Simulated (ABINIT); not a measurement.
# Sr2MgMoO6 (Fm-3m): changed settings of a GW run in ABINIT

What do changed inputs do to GW on Sr2MgMoO6 (Fm-3m)?

Calculated with ABINIT 10.8.3; LDA and many-body steps on it, plane waves.

### 1. The structure

It takes space group Fm-3m (No. 225, cubic). The conventional cell has a = 8.003 Å, b = 8.003 Å, c = 8.003 Å, α = 90.00°, β = 90.00°, γ = 90.00°. Sr has 12 O at 2.83 Å nearest. Mg has 6 O at 2.06 Å nearest. Nearest to Mo lie 6 O at 1.94 Å. O has 1 Mo at 1.94 Å and 1 Mg at 2.06 Å and 4 Sr at 2.83 Å nearest. Farther neighbours and most contacts between anions are not listed.

The cell and positions are those that the Materials Project relaxed with its own functionals (PBE, PBE+U or r2SCAN), kept fixed.

### 2. Screening, 2×2×2 mesh, 83 bands, screening to 87.1 eV

This step: ABINIT 10.8.3; RPA screening on LDA, plane waves, norm-conserving pseudopotentials.

The RPA dielectric matrix is built and inverted for each q.

The input, run.abi:

```
acell 3*1.0 Angstrom
rprim 
  0.000000000000 4.001502000000 4.001502000000
  4.001502000000 0.000000000000 4.001502000000
  4.001502000000 4.001502000000 -0.000000000000
ntypat 4
znucl 38 12 42 8
natom 10
typat 1 1 2 3 4 4 4 4 4 4
xred 
  0.250000000000 0.250000000000 0.250000000000
  0.750000000000 0.750000000000 0.750000000000
  0.500000000000 0.500000000000 0.500000000000
  0.000000000000 0.000000000000 -0.000000000000
  0.757256000000 0.242744000000 0.242744000000
  0.242744000000 0.757256000000 0.757256000000
  0.242744000000 0.757256000000 0.242744000000
  0.757256000000 0.242744000000 0.757256000000
  0.242744000000 0.242744000000 0.757256000000
  0.757256000000 0.757256000000 0.242744000000
pp_dirpath "pseudos"
pseudos "Sr.upf, Mg.upf, Mo.upf, O.upf"
ecut 38
ngkpt 2 2 2
nshiftk 1
shiftk 0 0 0
kptopt 1
chksymbreak 0
istwfk *1
occopt 1
irdwfk 1
optdriver 3
nband 83
ecuteps 3.2
inclvkb 2
awtr 1
symchi 1
indata_prefix "in"
outdata_prefix "out"
tmpdata_prefix "tmp"
```

On the command line:

```console
> OMP_NUM_THREADS=1 mpirun -n 4 abinit run.abi > log
```

Output:

```text
.Version 10.8.3 of ABINIT. v10.8.2 released Aug 2026.

 Symmetries : space group Fm -3 m (#225); Bravais cF (face-center cubic)
[... echo of the input left out ...]
== DATASET  1 ==================================================================
-   mpi_nproc: 4, omp_nthreads: 1 (-1 if OMP is not activated)

--- !DatasetInfo
iteration_state: {dtset: 1, }
dimensions: {natom: 10, nkpt: 3, mband: 83, nsppol: 1, nspinor: 1, nspden: 1, mpw: 9721, }
cutoff_energies: {ecut:  38.0, pawecutdg:  -1.0, }
electrons: {nelect:   8.00000000E+01, charge:   0.00000000E+00, occopt:   1.00000000E+00, tsmear:   1.00000000E-02, }

 SCREENING: Calculation of the susceptibility and dielectric matrices

 Based on a program developped by R.W. Godby, V. Olevano, G. Onida, and L. Reining.
 Incorporated in ABINIT by V. Olevano, G.-M. Rignanese, and M. Torrent.
.Using double precision arithmetic ; gwpc =  8

[... cell and pseudopotentials left out ...]
--------------------------------------------------------------------------------

 ==== K-mesh for the wavefunctions ====
 Number of points in the irreducible wedge :     3
[... list of points left out ...]
 Together with 48 symmetry operations and time-reversal symmetry
 yields     8 points in the full Brillouin Zone.

 ==== Q-mesh for the screening function ====
 Number of points in the irreducible wedge :     3
[... list of points left out ...]
 Together with 48 symmetry operations and time-reversal symmetry
 yields     8 points in the full Brillouin Zone.

 setmesh: FFT mesh size selected  =    40x   40x   40
          total number of points  =        64000

 vcoul_init : cutoff-mode = AUXILIARY_FUNCTION
 q-points for optical limit:   1
     1)      0.000010    0.000020    0.000030

- screening: taking advantage of time-reversal symmetry
- Maximum band index for partially occupied states nbvw = 40
- Remaining bands to be divided among processors   nbcw = 43
- Number of bands treated by each node ~10

 Number of electrons calculated from density =   80.0000; Expected =   80.0000
 average of density, n =  0.092511
 r_s =    1.3716
 omega_plasma =   29.3395 [eV]

 calculating chi0 at frequencies [eV] :
  1    0.000000E+00    0.000000E+00
  2    0.000000E+00    2.933950E+01

--------------------------------------------------------------------------------
  q-point number  1        q = ( 0.000000, 0.000000, 0.000000) [r.l.u.]
--------------------------------------------------------------------------------
[... chi0 elements left out ...]
 For q-point:  0.000010 0.000020 0.000030
  dielectric constant =   5.9997
  dielectric constant without local fields =   7.6419

  Average fulfillment of the sum rule on Im[epsilon] for q-point    1 :     28.66  [%]
[... wings left out ...]
  q-point number  2        q = ( 0.500000, 0.000000, 0.000000) [r.l.u.]
--------------------------------------------------------------------------------
[... chi0 elements left out ...]
  Average fulfillment of the sum rule on Im[epsilon] for q-point    2 :     36.99  [%]

 [... 1 further q-points ...]
```

Elapsed: 26 s, on 4 MPI ranks of Intel Xeon 6975P-C (Granite Rapids), shared host; peak memory 1.6 GiB; 1.7 min of CPU time.

Numbers from this step:

- ε∞ with local fields, on this mesh, along the program's q direction: 6.000
- the same without local fields: 7.642
- plasma frequency: 29.34 eV
- plane waves in the screening matrix: 259

Local fields lower ε∞ by 21 %. On a Γ-centred mesh this coarse the value itself is usually too large, while a short band sum pulls it down.

### 3. Base

The self-energy is evaluated for the states that the input lists, and the levels follow from it, in one-shot runs by the linearised quasiparticle equation.

This step: G0W0 on LDA, plane waves, norm-conserving pseudopotentials.

Edit run.abi of step 2 so:

```diff
@@ -31,8 +31,17 @@
 irdwfk 1
-optdriver 3
+optdriver 4
 nband 83
+gwcalctyp 0
+ecutsigx 38
+symsigma 1
+nkptgw 2
+kptgw 
+  0.0000000000 0.0000000000 0.0000000000
+  0.5000000000 0.5000000000 0.0000000000
+bdgw 
+  38 43
+  38 43
 ecuteps 3.2
-inclvkb 2
-awtr 1
-symchi 1
+irdscr 1
+ppmodel 1
 indata_prefix "in"
```

Output:

```text
.Version 10.8.3 of ABINIT. v10.8.2 released Aug 2026.

 Symmetries : space group Fm -3 m (#225); Bravais cF (face-center cubic)
[... echo of the input left out ...]
== DATASET  1 ==================================================================
-   mpi_nproc: 4, omp_nthreads: 1 (-1 if OMP is not activated)

--- !DatasetInfo
iteration_state: {dtset: 1, }
dimensions: {natom: 10, nkpt: 3, mband: 83, nsppol: 1, nspinor: 1, nspden: 1, mpw: 9721, }
cutoff_energies: {ecut:  38.0, pawecutdg:  -1.0, }
electrons: {nelect:   8.00000000E+01, charge:   0.00000000E+00, occopt:   1.00000000E+00, tsmear:   1.00000000E-02, }

 SIGMA: Calculation of the GW corrections

 Based on a program developped by R.W. Godby, V. Olevano, G. Onida, and L. Reining.
 Incorporated in ABINIT by V. Olevano, G.-M. Rignanese, and M. Torrent.
.Using double precision arithmetic ; gwpc =  8

[... cell and pseudopotentials left out ...]
--------------------------------------------------------------------------------

 ==== K-mesh for the wavefunctions ====
 Number of points in the irreducible wedge :     3
[... list of points left out ...]
 Together with 48 symmetry operations and time-reversal symmetry
 yields     8 points in the full Brillouin Zone.

 ==== Q-mesh for screening function ====
 Number of points in the irreducible wedge :     3
[... list of points left out ...]
 Together with 48 symmetry operations and time-reversal symmetry
 yields     8 points in the full Brillouin Zone.

 vcoul_init : cutoff-mode = AUXILIARY_FUNCTION
 q-points for optical limit:   1
     1)      0.000010    0.000020    0.000030
 setmesh: FFT mesh size selected  =    60x   60x   60
          total number of points  =       216000

 Number of electrons calculated from density =   80.0000; Expected =   80.0000
 average of density, n =  0.092511
 r_s =    1.3716
 omega_plasma =   29.3395 [eV]

 === KS Band Gaps ===
  >>>> For spin  1
   Minimum direct gap =   1.9664 [eV], located at k-point      :   0.5000  0.5000  0.0000
   Fundamental gap    =   1.8877 [eV], Top of valence bands at :   0.0000  0.0000  0.0000
                                       Bottom of conduction at :   0.5000  0.5000  0.0000
 SIGMA fundamental parameters:
 PLASMON POLE MODEL  1
 number of plane-waves for SigmaX                 9721
 number of plane-waves for SigmaC and W            259
 number of plane-waves for wavefunctions          9721
 number of bands                                    83
 number of independent spin polarizations            1
 number of spinorial components                      1
 number of k-points in IBZ                           3
 number of q-points in IBZ                           3
 number of symmetry operations                      48
 number of k-points in BZ                            8
 number of q-points in BZ                            8
 number of frequencies for dSigma/dE                 9
 frequency step for dSigma/dE [eV]                0.25
 number of omega for Sigma on real axis              0
 max omega for Sigma on real axis  [eV]           0.00
 zcut for avoiding poles [eV]                     0.10

 EPSILON^-1 parameters (SCR file):
 dimension of the eps^-1 matrix on file            259
 dimension of the eps^-1 matrix used               259
 number of plane-waves for wavefunctions          9721
 number of bands                                    83
 number of q-points in IBZ                           3
 number of frequencies                               2
 number of real frequencies                          1
 number of imag frequencies                          1

 matrix elements of self-energy operator (all in [eV])

 Perturbative Calculation

--- !SelfEnergy_ee
iteration_state: {dtset: 1, }
kpoint     : [   0.000,    0.000,    0.000, ]
spin       : 1
KS_gap     :    2.061
QP_gap     :    3.956
Delta_QP_KS:    1.895
data: !SigmaeeData |
     Band     E0 <VxcDFT>   SigX SigC(E0)      Z dSigC/dE  Sig(E)    E-E0       E
       38   5.832 -19.807 -24.455   5.146   0.766  -0.306 -19.426   0.381   6.213
       39   5.832 -19.807 -24.455   5.146   0.766  -0.306 -19.426   0.381   6.213
       40   5.832 -19.807 -24.455   5.146   0.766  -0.306 -19.426   0.381   6.213
       41   7.893 -18.025 -12.669  -2.502   0.798  -0.253 -15.748   2.276  10.169
       42   7.893 -18.025 -12.669  -2.502   0.798  -0.253 -15.748   2.276  10.169
       43   7.893 -18.025 -12.669  -2.502   0.798  -0.253 -15.748   2.276  10.169

--- !SelfEnergy_ee
iteration_state: {dtset: 1, }
kpoint     : [   0.500,    0.500,    0.000, ]
spin       : 1
KS_gap     :    1.966
QP_gap     :    3.896
Delta_QP_KS:    1.929
data: !SigmaeeData |
     Band     E0 <VxcDFT>   SigX SigC(E0)      Z dSigC/dE  Sig(E)    E-E0       E
[...]
41   7.720 -17.698 -12.015  -2.796   0.801  -0.248 -15.385   2.313  10.032
       42   8.834 -19.782 -14.394  -2.368   0.782  -0.279 -17.421   2.361  11.195
       43   8.834 -19.782 -14.394  -2.368   0.782  -0.279 -17.421   2.361  11.195

== END DATASET(S) ==============================================================
================================================================================

 -outvars: echo values of variables after computation  --------
           etotal      0.0000000000E+00
            nband          83
             nkpt           3
          spgroup         225
 [... the other variables as echoed above ...]

 Calculation completed.
```

It took 7.8 s on 4 MPI ranks; peak memory 1.3 GiB.

Numbers from this step:

| Quantity | Value |
| --- | --- |
| G0W0 gap on the points computed | 3.819 eV |
| starting gap on the mesh | 1.888 eV |
| k of the valence top | 0, 0, 0 |
| k of the conduction bottom | 0.5, 0.5, 0 |
| Z at the valence top | 0.766 |
| Z at the conduction bottom | 0.801 |
| least direct G0W0 gap on the computed points | 3.896 eV |

The gap on the mesh goes from 1.89 eV to 3.82 eV, a correction of +1.93 eV.

### 4. Fewer bands in the self-energy

Edit run.abi of step 3 so:

```diff
@@ -32,3 +32,3 @@
 optdriver 4
-nband 83
+nband 50
 gwcalctyp 0
```

Output:

```text
.Version 10.8.3 of ABINIT. v10.8.2 released Aug 2026.

 Symmetries : space group Fm -3 m (#225); Bravais cF (face-center cubic)
[... echo of the input left out ...]
== DATASET  1 ==================================================================
-   mpi_nproc: 4, omp_nthreads: 1 (-1 if OMP is not activated)

--- !DatasetInfo
iteration_state: {dtset: 1, }
dimensions: {natom: 10, nkpt: 3, mband: 50, nsppol: 1, nspinor: 1, nspden: 1, mpw: 9721, }
cutoff_energies: {ecut:  38.0, pawecutdg:  -1.0, }
electrons: {nelect:   8.00000000E+01, charge:   0.00000000E+00, occopt:   1.00000000E+00, tsmear:   1.00000000E-02, }

 SIGMA: Calculation of the GW corrections

 Based on a program developped by R.W. Godby, V. Olevano, G. Onida, and L. Reining.
 Incorporated in ABINIT by V. Olevano, G.-M. Rignanese, and M. Torrent.
.Using double precision arithmetic ; gwpc =  8

[... cell and pseudopotentials left out ...]
--------------------------------------------------------------------------------

 ==== K-mesh for the wavefunctions ====
 Number of points in the irreducible wedge :     3
[... list of points left out ...]
 Together with 48 symmetry operations and time-reversal symmetry
 yields     8 points in the full Brillouin Zone.

 ==== Q-mesh for screening function ====
 Number of points in the irreducible wedge :     3
[... list of points left out ...]
 Together with 48 symmetry operations and time-reversal symmetry
 yields     8 points in the full Brillouin Zone.

 vcoul_init : cutoff-mode = AUXILIARY_FUNCTION
 q-points for optical limit:   1
     1)      0.000010    0.000020    0.000030
 setmesh: FFT mesh size selected  =    60x   60x   60
          total number of points  =       216000

 Number of electrons calculated from density =   80.0000; Expected =   80.0000
[...]
number of omega for Sigma on real axis              0
 max omega for Sigma on real axis  [eV]           0.00
 zcut for avoiding poles [eV]                     0.10

 EPSILON^-1 parameters (SCR file):
 dimension of the eps^-1 matrix on file            259
 dimension of the eps^-1 matrix used               259
 number of plane-waves for wavefunctions          9721
 number of bands                                    83
 number of q-points in IBZ                           3
 number of frequencies                               2
 number of real frequencies                          1
 number of imag frequencies                          1

 matrix elements of self-energy operator (all in [eV])

 Perturbative Calculation

--- !SelfEnergy_ee
iteration_state: {dtset: 1, }
kpoint     : [   0.000,    0.000,    0.000, ]
spin       : 1
KS_gap     :    2.061
QP_gap     :    3.832
Delta_QP_KS:    1.771
data: !SigmaeeData |
     Band     E0 <VxcDFT>   SigX SigC(E0)      Z dSigC/dE  Sig(E)    E-E0       E
       38   5.832 -19.807 -24.455   5.890   0.778  -0.285 -18.841   0.966   6.798
       39   5.832 -19.807 -24.455   5.890   0.778  -0.285 -18.841   0.966   6.798
       40   5.832 -19.807 -24.455   5.890   0.778  -0.285 -18.841   0.966   6.798
[...]
--- !SelfEnergy_ee
iteration_state: {dtset: 1, }
kpoint     : [   0.500,    0.500,    0.000, ]
spin       : 1
KS_gap     :    1.966
QP_gap     :    3.752
Delta_QP_KS:    1.785
data: !SigmaeeData |
     Band     E0 <VxcDFT>   SigX SigC(E0)      Z dSigC/dE  Sig(E)    E-E0       E
[...]
42   8.834 -19.782 -14.394  -1.801   0.792  -0.263 -16.941   2.841  11.675
       43   8.834 -19.782 -14.394  -1.801   0.792  -0.263 -16.941   2.841  11.675

== END DATASET(S) ==============================================================
================================================================================

 -outvars: echo values of variables after computation  --------
           etotal      0.0000000000E+00
            nband          50
             nkpt           3
          spgroup         225
 [... the other variables as echoed above ...]

 Calculation completed.
```

Wall time 6.4 s (4 MPI ranks); peak memory 1.3 GiB.

This step gave:

| Property | Result |
| --- | --- |
| G0W0 gap on the points computed | 3.654 eV |
| starting gap on the mesh | 1.888 eV |
| k of the valence top | 0, 0, 0 |
| k of the conduction bottom | 0.5, 0.5, 0 |
| Z at the valence top | 0.778 |
| Z at the conduction bottom | 0.81 |
| least direct G0W0 gap on the computed points | 3.752 eV |

### 5. Broadening of the poles

Edit run.abi of step 4 so:

```diff
@@ -32,3 +32,3 @@
 optdriver 4
-nband 50
+nband 83
 gwcalctyp 0
@@ -46,2 +46,3 @@
 ppmodel 1
+zcut 1.0 eV
 indata_prefix "in"
```

Output:

```text
.Version 10.8.3 of ABINIT. v10.8.2 released Aug 2026.

 Symmetries : space group Fm -3 m (#225); Bravais cF (face-center cubic)
[... echo of the input left out ...]
== DATASET  1 ==================================================================
-   mpi_nproc: 4, omp_nthreads: 1 (-1 if OMP is not activated)

--- !DatasetInfo
iteration_state: {dtset: 1, }
dimensions: {natom: 10, nkpt: 3, mband: 83, nsppol: 1, nspinor: 1, nspden: 1, mpw: 9721, }
cutoff_energies: {ecut:  38.0, pawecutdg:  -1.0, }
[...]
Band     E0 <VxcDFT>   SigX SigC(E0)      Z dSigC/dE  Sig(E)    E-E0       E
[...]
42   8.834 -19.782 -14.394  -2.365   0.782  -0.278 -17.417   2.364  11.198
       43   8.834 -19.782 -14.394  -2.365   0.782  -0.278 -17.417   2.365  11.199

== END DATASET(S) ==============================================================
================================================================================

 -outvars: echo values of variables after computation  --------
           etotal      0.0000000000E+00
            nband          83
             nkpt           3
          spgroup         225
 [... the other variables as echoed above ...]

 Calculation completed.
```

It took 8.1 s on 4 MPI ranks; peak memory 1.3 GiB; 32 s of CPU time.

This step gave:

```yaml
g0w0_gap_on_the_points_computed: 3.820 eV
starting_gap_on_the_mesh: 1.888 eV
k_of_the_valence_top: 0, 0, 0
k_of_the_conduction_bottom: 0.5, 0.5, 0
least_direct_g0w0_gap_on_the_computed_points: 3.897 eV
```

Against G0W0 in ABINIT (2×2×2 mesh, 83 bands, screening to 87.1 eV, Godby-Needs plasmon pole), the gap moves by +0.001 eV.

### 6. No symmetry in the self-energy

Edit run.abi of step 5 so:

```diff
@@ -35,3 +35,3 @@
 ecutsigx 38
-symsigma 1
+symsigma 0
 nkptgw 2
@@ -46,3 +46,2 @@
 ppmodel 1
-zcut 1.0 eV
 indata_prefix "in"
```

Output:

```text
.Version 10.8.3 of ABINIT. v10.8.2 released Aug 2026.

 Symmetries : space group Fm -3 m (#225); Bravais cF (face-center cubic)
[... echo of the input left out ...]
== DATASET  1 ==================================================================
-   mpi_nproc: 4, omp_nthreads: 1 (-1 if OMP is not activated)

--- !DatasetInfo
iteration_state: {dtset: 1, }
dimensions: {natom: 10, nkpt: 3, mband: 83, nsppol: 1, nspinor: 1, nspden: 1, mpw: 9721, }
cutoff_energies: {ecut:  38.0, pawecutdg:  -1.0, }
[...]
Band     E0 <VxcDFT>   SigX SigC(E0)      Z dSigC/dE  Sig(E)    E-E0       E
[...]
42   8.834 -19.782 -14.394  -2.368   0.782  -0.279 -17.420   2.361  11.195
       43   8.834 -19.782 -14.394  -2.368   0.782  -0.279 -17.421   2.361  11.195

== END DATASET(S) ==============================================================
================================================================================

 -outvars: echo values of variables after computation  --------
           etotal      0.0000000000E+00
            nband          83
             nkpt           3
          spgroup         225
 [... the other variables as echoed above ...]

 Calculation completed.
```

Wall time 12 s (4 MPI ranks); peak memory 1.4 GiB.

Numbers from this step:

* G0W0 gap on the points computed: 3.818 eV
* starting gap on the mesh: 1.888 eV
* k of the valence top: 0, 0, 0
* k of the conduction bottom: 0.5, 0.5, 0
* least direct G0W0 gap on the computed points: 3.896 eV

Against G0W0 in ABINIT (2×2×2 mesh, 83 bands, screening to 87.1 eV, Godby-Needs plasmon pole), the gap moves by −0.001 eV.

[end of part 1 of 2]

[Paths, hosts, dates, memory and timing lines, banners, echoed tables and standing remarks are left out of the program output.]

[Logs are printed without paths, hosts, clocks, repeated set-up lines and the standing remarks that a program may print on its own settings, such as how far it seeks lower states.]

[Runs of the session that timed out or met a known fault of the program may be left out.]

[Hosts, paths, dates, database ids (printed as entryN), source tags and the programs' standing remarks are cut or masked in the printed files.]

[G0W0 gaps are taken among the corrected bands and points alone; a level outside them can change the order at an edge.]

[Where the unnamed code stands beside ABINIT at settings called matched, ABINIT's density can come from a denser mesh and the files from another edition; pairs whose starting gaps differed by over 0.03 eV were left out, so agreement reads better than it is.]
